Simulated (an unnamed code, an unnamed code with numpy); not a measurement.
Computed results, one entry a study.

```
Carriers in TiO2
1.0
    -4.33264    4.33264    1.88073
     4.33264   -4.33264    1.88073
     4.33264    4.33264   -1.88073
Ti O
4 8
Direct
  0.29217 0.00528 0.29745
  0.00528 0.70783 0.71311
  0.99472 0.29217 0.28689
  0.70783 0.99472 0.70255
  0.49812 0.15110 0.64922
  0.16221 0.84095 0.00316
  0.15110 0.50188 0.65298
  0.15905 0.16221 0.32126
  0.84095 0.83779 0.67874
  0.84890 0.49812 0.34702
  0.83779 0.15905 0.99684
  0.50188 0.84890 0.35078
# method: DFT PBEsol, scalar-relativistic, plane waves, PAW; PAW set soft_1
# program: the unnamed code and the unnamed code with numpy post-processing
# settings of one run: cutoff 600 eV, 8×8×8 k-mesh, fixed occupations, PAW set soft 1
# cost: 5 runs, 9.1 min in all on 4 threads of Arm Neoverse V1, shared host (the runs of this entry)
# notes: Semilocal functionals usually give gaps that are too small, and light masses that are too light along with them.
# gap: 1.639 eV, indirect
# valence-band maximum: M
# conduction-band minimum: Γ
# electron masses (mₑ): 0.392, 0.986, 0.986
# hole masses (mₑ): 0.919, 0.919, 3.95
# Seebeck coefficient at 300 K, n-type 1e19 cm⁻³ (x, y, z): -265, -265, -265 µV/K
# Seebeck coefficient at 300 K, p-type 1e19 cm⁻³ (x, y, z): 353, 353, 352 µV/K
```

[Launcher and loader lines and one remark on files are left out of these logs.]

[Logs are printed without paths, hosts, clocks, repeated set-up lines and the standing remarks that a program may print on its own settings, such as how far it seeks lower states.]

[Hosts, paths, dates, database ids (printed as entryN), source tags and the programs' standing remarks are cut or masked in the printed files.]
